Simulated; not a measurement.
# TiPt, mode at q = (0, -0.5, -0.5) of 108.8i cm⁻¹, pattern of space group no. 10: energy from the parent against largest atomic shift, fitted and tested on a withheld row

System: TiPt, mode at q = (0, -0.5, -0.5) of 108.8i cm⁻¹, pattern of space group no. 10, 2 Ti and 2 Pt in the cell. Cell as run: a = 3.140, b = 4.440, c = 4.440 Å, angles 90.0, 90.0, 90.0°, 4 atoms. From the study “What TiPt (Pm-3m) distorts into”.

Method: DFT PBEsol, scalar-relativistic, plane waves, PAW; PAW set soft_1. Settings shared by all rows: cutoff 420 eV, Methfessel-Paxton occupations, smearing width 0.2 eV. Each path keeps the symmetry of its pattern, so a lower phase may lie along a pattern not tried. Spin-orbit coupling is left out, which can matter for the heavy elements here. A phonon run warned that its eigensolver left some bands unconverged in a pass.

Results; the value marked ? is withheld:

```
largest atomic shift (Å)  energy from the parent (meV/atom)
                       0                               0.00
                    0.04                              -3.64
                    0.08                             -12.80
                    0.14                             -28.37
                    0.22                                  ?
                    0.32                              29.43
```

Q: Choose a law, fit it, and give the withheld energy from the parent (largest atomic shift = 0.22 Å).

**Law.** Measured from the parent, where it is zero, the energy is expanded in even powers of the amplitude, as for a mode whose two signs are alike. In symbols, E = c2 u² + c4 u⁴ + c6 u⁶, with energy from the parent in meV/atom.

**Fit.** Least squares on 4 rows gives c2 = -2302.24, c4 = 47958.3 and c6 = -221375.

```
largest atomic shift (Å)  computed      fit  computed − fit
                    0.04     -3.64   -3.562          -0.078
                    0.08    -12.80  -12.828           0.028
                    0.14    -28.37  -28.367          -0.003
                    0.32     29.43   29.430           0.000
```

The quadratic term is negative, so the parent is unstable along this mode; the fit's minimum lies at u = 0.174 Å, 31.9 meV/atom down.

**Prediction.** At largest atomic shift = 0.22 Å the law predicts -24.183 meV/atom. The computed value is -30.92 meV/atom, 6.737 below the prediction (27.9 % of it). The row lies between fitted rows, so this is an interpolation.

So the prediction fails: the law follows the fitted rows but not this one.

Measured cost of this study's runs, whether or not they are used above (PBEsol, TiPt, cutoff 420 eV), all on 4 threads of Arm Neoverse V2, shared host:

| run | atoms | k-mesh | q-mesh | runs | wall time |
| --- | --- | --- | --- | --- | --- |
| SCF | 2 | 6×6×6 | – | 1 | 0.44 s |
| cell relaxation | 2 | 6×6×6 | – | 1 | 1.7 s |
| cell relaxation | 2 | 14×14×14 | – | 1 | 4.3 s |
| cell relaxation | 2 | 16×16×16 | – | 1 | 5 s |
| DFPT phonons | 2 | 16×16×16 | – | 1 | 18 s |
| DFPT phonons | 2 | 16×16×16 | 4×4×4 | 3 | 9 to 9.8 min each |
| SCF | 2 | 16×16×16 | – | 2 | 1.4 to 1.5 s each |
| SCF | 4 | 14×10×10 | – | 18 | 5.7 to 14 s each |
| cell relaxation | 4 | 14×10×10 | – | 2 | 82 to 93 s each |
| cell relaxation | 4 | 10×16×10 | – | 1 | 32 s |
| DFPT phonons | 4 | 10×16×10 | – | 1 | 2.1 min |
| cell relaxation | 4 | 10×10×16 | – | 1 | 28 s |
| DFPT phonons | 4 | 10×10×16 | – | 1 | 2.9 min |

[Logs are printed without paths, hosts, clocks, repeated set-up lines and the standing remarks that a program may print on its own settings, such as how far it seeks lower states.]

[Hosts, paths, dates, database ids (printed as entryN), source tags and the programs' standing remarks are cut or masked in the printed files.]
